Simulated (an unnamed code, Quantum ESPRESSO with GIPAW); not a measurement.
## BaLiF3: from the crystal structure to its NMR spectrum

Aim: the magnetic shielding tensor of every site in BaLiF3 and the field gradients at its nuclei.

What was measured: 19F isotropic shift -98.2 ppm, in “NMR parameters in alkali, alkaline earth and rare earth fluorides from first principle calculations” (2011; arXiv:1105.1645), quoting earlier work. Shifts are on the scales named with the reference lines below.

Main program and level: Quantum ESPRESSO with GIPAW 8.0dev (patched build); DFT, PBEsol, plane-wave PAW (pslibrary 1.0.0 recipes), scalar-relativistic, GIPAW; a patched development version of the program.

Most raw output is cut from this account.

**1. Set-up**

Symmetry: Pm-3m, No. 221, cubic system. The conventional cell has a = 3.989 Å, b = 3.989 Å, c = 3.989 Å, α = 90.00°, β = 90.00°, γ = 90.00°. Nearest to Ba lie 12 F at 2.82 Å. Nearest to F lie 2 Li at 1.99 Å and 4 Ba at 2.82 Å. Nearest to Li lie 6 F at 1.99 Å. Farther neighbours and most contacts between anions are not listed.

Structure file:

```cif
data_structure
_symmetry_space_group_name_H-M 'P 1'
_symmetry_Int_Tables_number 1
_cell_length_a 3.9886
_cell_length_b 3.9886
_cell_length_c 3.9886
_cell_angle_alpha 90.000
_cell_angle_beta 90.000
_cell_angle_gamma 90.000
_cell_volume 63.45
loop_
_atom_site_label
_atom_site_type_symbol
_atom_site_fract_x
_atom_site_fract_y
_atom_site_fract_z
_atom_site_occupancy
Ba1 Ba 0.00000 0.00000 0.00000 1
F2 F 0.50000 0.00000 0.50000 1
F3 F 0.50000 0.50000 0.00000 1
F4 F 0.00000 0.50000 0.50000 1
Li5 Li 0.50000 0.50000 0.50000 1
```

The cell is a computed entry of the Materials Project.

**2. The SCF step**

First the ground state. The response equations take the occupied wavefunctions as exact, so conv_thr is set much tighter than for an energy. No empty states are asked for: the response is solved without them. The mesh has a spacing of 0.40 Å⁻¹ at most. The PAW files were made with ld1.x from the pslibrary 1.0.0 recipes, with GIPAW reconstruction switched on (the recipe of F slightly mended, as the packaged one fails to give a sound file).

Input file scf.in:

```
&control
  calculation = 'scf'
  prefix = 'x'
  outdir = './tmp/'
  pseudo_dir = './'
/
&system
  ibrav = 0
  nat = 5
  ntyp = 3
  ecutwfc = 55
  ecutrho = 330
  nbnd = 17
/
&electrons
  conv_thr = 1.0d-10
  mixing_beta = 0.7
  electron_maxstep = 100
/
ATOMIC_SPECIES
  Ba 137.327 Ba.pbesol-spn-kjpaw_psl.1.0.0-gipaw.UPF
  F 18.998 F.pbesol-n-kjpaw_psl.1.0.0-gipaw.UPF
  Li 6.940 Li.pbesol-sl-kjpaw_psl.1.0.0-gipaw.UPF
CELL_PARAMETERS angstrom
  3.98858164 0.00000000 0.00000000
  0.00000000 3.98858164 0.00000000
  0.00000000 0.00000000 3.98858164
ATOMIC_POSITIONS crystal
  Ba 0.00000000 0.00000000 0.00000000
  F 0.50000000 0.00000000 0.50000000
  F 0.50000000 0.50000000 0.00000000
  F 0.00000000 0.50000000 0.50000000
  Li 0.50000000 0.50000000 0.50000000
K_POINTS automatic
  4 4 4 1 1 1
```

The run is started by

```console
mpirun -np 4 pw.x -nk 4 -in scf.in > scf.out
```

It took 10 s on 4 MPI ranks of Intel Xeon Platinum 8488C (Sapphire Rapids), shared host; peak memory 0.62 GiB.

It converged in 20 cycles to an estimated accuracy of 6e-11 Ry, on 4 irreducible k-points.

**3. Magnetic response**

A uniform field breaks periodicity, so gipaw.x applies it as a wave of small q and takes the limit. It solves for the first-order states, builds the induced current and gets the field at each nucleus by Biot–Savart; the PAW spheres add what the smooth waves miss near the nuclei. pawproj makes the reconstruction use the PAW data sets' own projectors.

Input file nmr.in:

```
&inputgipaw
  job = 'nmr'
  prefix = 'x'
  tmp_dir = './tmp/'
  restart_mode = 'from_scratch'
  verbosity = 'low'
  q_gipaw = 0.01
  spline_ps = .true.
  conv_threshold = 1.0d-14
  use_nmr_macroscopic_shape = .false.
  pawproj(1) = .true.
  pawproj(2) = .true.
  pawproj(3) = .true.
/
```

The run is started by

```console
mpirun -np 4 gipaw.x -in nmr.in > nmr.out
```

It took 22 s on 4 MPI ranks; peak memory 0.38 GiB.

The f-sum rule is met to 0.0078 of 32.4 (0.02 %). Converged shieldings require that this miss be small, but a small miss does not prove them. This build smooths some augmentation functions of the files as it reads them, which, it says, moves results; by how much was not measured here.

From the symmetric part of each tensor, with principal values σ11 ≤ σ22 ≤ σ33: σ_iso is their mean, the span is σ33 − σ11 and the skew 3(σ_iso − σ22)/span. (gipaw.x prints an anisotropy in another convention.)

| site | atom no. | atoms in cell | σ_iso (ppm) | span (ppm) | skew |
| --- | --- | --- | --- | --- | --- |
| Ba | 1 | 1 | 5200 | 0 | - |
| F | 2 | 3 | 219.6 | 133.7 | -1.00 |
| Li | 5 | 1 | 78.45 | 0.00 | - |

The macroscopic shape term is switched off. For a spherical sample the valence susceptibility of this run would add about 10 ppm to every site, a rough estimate, since the susceptibility converges slowly and lacks part of the PAW terms. Differences within the crystal don't depend on it, but shieldings of different compounds can't be compared to better than a few ppm without it.

Ba and Li sit on cubic site symmetry, where the tensor must be isotropic. An axis of order three or more runs through F, so two principal values coincide and the skew is ±1. In this run the largest span is that of F (site symmetry 4/mmm), with principal values 130.5, 264.2 and 264.2 ppm.

How the isotropic values are made up (ppm). The core part is that of the free atom's core; bare is the current of the smooth valence states; the last two are what the PAW spheres add to the diamagnetic and the paramagnetic current:

| site | core | bare | reconstruction, dia | reconstruction, para |
| --- | --- | --- | --- | --- |
| Ba | 6128.2 | 103.2 | -38.4 | -993.4 |
| F | 305.8 | 74.2 | 43.1 | -203.5 |
| Li | 0.0 | 10.5 | 69.8 | -1.9 |

The quadrupolar nuclei (7Li and 137Ba) sit on sites where the field gradient vanishes by symmetry, so they have no quadrupolar coupling.

**4. NMR parameters by site**

Spectra are read against a reference compound, and shifts rise as shieldings fall. A slope other than one corrects for the functional's tendency to overstate or understate differences of shielding. For ¹H and ⁷Li, with little paramagnetic shielding, slope and scatter come mostly from geometry, vibration and the shape term.

Reference lines, from the same functional and files: 19F: δ = (89.7 − σ) / 1.261, zero at CFCl3, fitted to 13 measured values, from BaF2, CdF2, InF3, K3YF6, KF, LiF, MgF2, NaF and YF3 and others, with a scatter of 7.2 ppm r.m.s. (this compound left out) (CaF2, LaF3 and ScF3 fall off this line, as semilocal functionals put their cations' empty d or f shells too low, and are left out), on σ without the shape term; 7Li: δ = (87.45 − σ), zero at aqueous Li+, fitted to 8 measured values, from Li2CO3, Li2O, Li2S, Li2Si2O5, LiBr, LiCl, LiF and LiPF6, with a scatter of 0.96 ppm r.m.s., with σ taken with the shape term of a sphere (10.0 ppm here). Kinds of site that fitted badly were split off after the misses were seen, so the scatter is that of the points kept.

Covalently bonded atoms count as neighbours within 1.18 times the sum of their radii. Otherwise a cation's neighbours lie within 1.2 times its shortest bond (1.3 for large cations, each anion's radius taken off where they differ), and an anion's are the cations that count it.

| site | atom no. | atoms in cell | surroundings | bonds (Å) | δ_iso (ppm) |
| --- | --- | --- | --- | --- | --- |
| Ba | 1 | 1 | BaF12 | 2.820 | - |
| F | 2 | 3 | bound to Li2Ba4 | 1.99 to 2.82 | -103.1 |
| Li | 5 | 1 | LiF6 | 1.994 | -1.03 |

Simulated spectrum: 19F MAS at 62.5 kHz, 23.5 T (941.8 MHz), lines broadened by 2 ppm; rigid lattice, with dipolar and J couplings left out. Its lines over 1.5 % of the strongest:

| δ (ppm) | area |
| --- | --- |
| 29.6 | 0.02 |
| -36.7 | 0.07 |
| -103.1 | 1.00 |
| -169.4 | 0.09 |

Spinning sidebands lie 66.4 ppm apart.

Simulated spectrum, 7Li fast MAS, 20 T (331.0 MHz), lines broadened by 0.5 ppm; rigid lattice, with dipolar and J couplings and satellite transitions left out: a single narrow line at -1.03 ppm.

**5. What the settings change**

Each row names what was changed: another mesh tests the sampling of the zone; another functional shows how far the paramagnetic term hangs on the exchange-correlation form; another cutoff tests the basis.

Changes of σ_iso (ppm) against the run above (PBEsol, cutoffs 55 and 330 Ry, mesh 4×4×4, 2.1 min). Times are CPU times of pw.x and gipaw.x together, on 4 MPI ranks of Intel Xeon Platinum 8488C (Sapphire Rapids), shared host; on a shared host they are rough. A run is marked as doubtful where the f-sum miss passes 0.015 electrons, or that much for each three atoms in larger cells (with Tl, Pb, Hg, Bi or Sn a third of that, or a mesh spacing over 0.26 Å⁻¹), or where the susceptibility is unphysically large.

| run | CPU time | f-sum miss | Ba | F | Li |
| --- | --- | --- | --- | --- | --- |
| mesh 5×5×5 | 4 min | 0.0070 | -0.5 | -0.6 | -0.00 |
| LDA | 3.1 min | 0.013 | -39.6 | -7.9 | -0.93 |
| cutoffs 40 and 330 Ry (marked) | 93 s | 0.040 | +1.8 | +0.4 | +0.07 |
| mesh 3×3×3 (marked) | 2.1 min | 0.034 | +37.9 | -1.2 | -0.01 |
| Wu-Cohen | 2.1 min | 0.0078 | +5.4 | +0.7 | +0.36 |
| cutoffs 70 and 420 Ry | 3.4 min | 0.0022 | +0.7 | +0.0 | -0.00 |

The largest move is -39.6 ppm, on Ba, from LDA.

**6. Against experiment**

| quantity | site | measured | calculated | difference |
| --- | --- | --- | --- | --- |
| 19F isotropic shift (ppm) | F | -98.2 | -103.1 | -4.9 |

**7. Summary of results**

| Property | Result |
| --- | --- |
| 19F shift | -103.1 ppm |
| 7Li shift | -1.03 ppm |
| 137Ba shielding without shape term | 5200 ppm |

What this shows: 19F has one site (bound to Li2Ba4), with isotropic shift -103.1 ppm. 7Li has one site (LiF6), with isotropic shift -1.03 ppm. Verdict on the shifts: 19F good, missed by 4.9 ppm at most, within the scatter of its line. Going to mesh 5×5×5 changes no isotropic shielding by more than 0.64 ppm, so the main run is converged in that respect. Going to cutoffs 70 and 420 Ry changes no isotropic shielding by more than 0.70 ppm, so the main run is converged in that respect. The largest change with the functional is 39.6 ppm in absolute shielding; part of that drops out once each functional has its own reference line. Spin-orbit coupling is missing, which matters for Ba. The scalar-relativistic files are used with non-relativistic response operators, which weighs most on the heavy atoms' own shieldings. This build of gipaw.x prints that it is not audited and that its numbers are no references by themselves. It also reports spline_ps as false although the input sets it; why was not traced. pw.x warned of eigenvalues not converged in some cycles of 1 ground-state run, which then met the threshold.

[Logs are printed without paths, hosts, clocks, repeated set-up lines and the standing remarks that a program may print on its own settings, such as how far it seeks lower states.]

[Hosts, paths, dates, database ids (printed as entryN), source tags and the programs' standing remarks are cut or masked in the printed files.]

[Where no reference line passes its bar on scatter, no shift is given, so a measured shift of this compound may stand uncompared.]
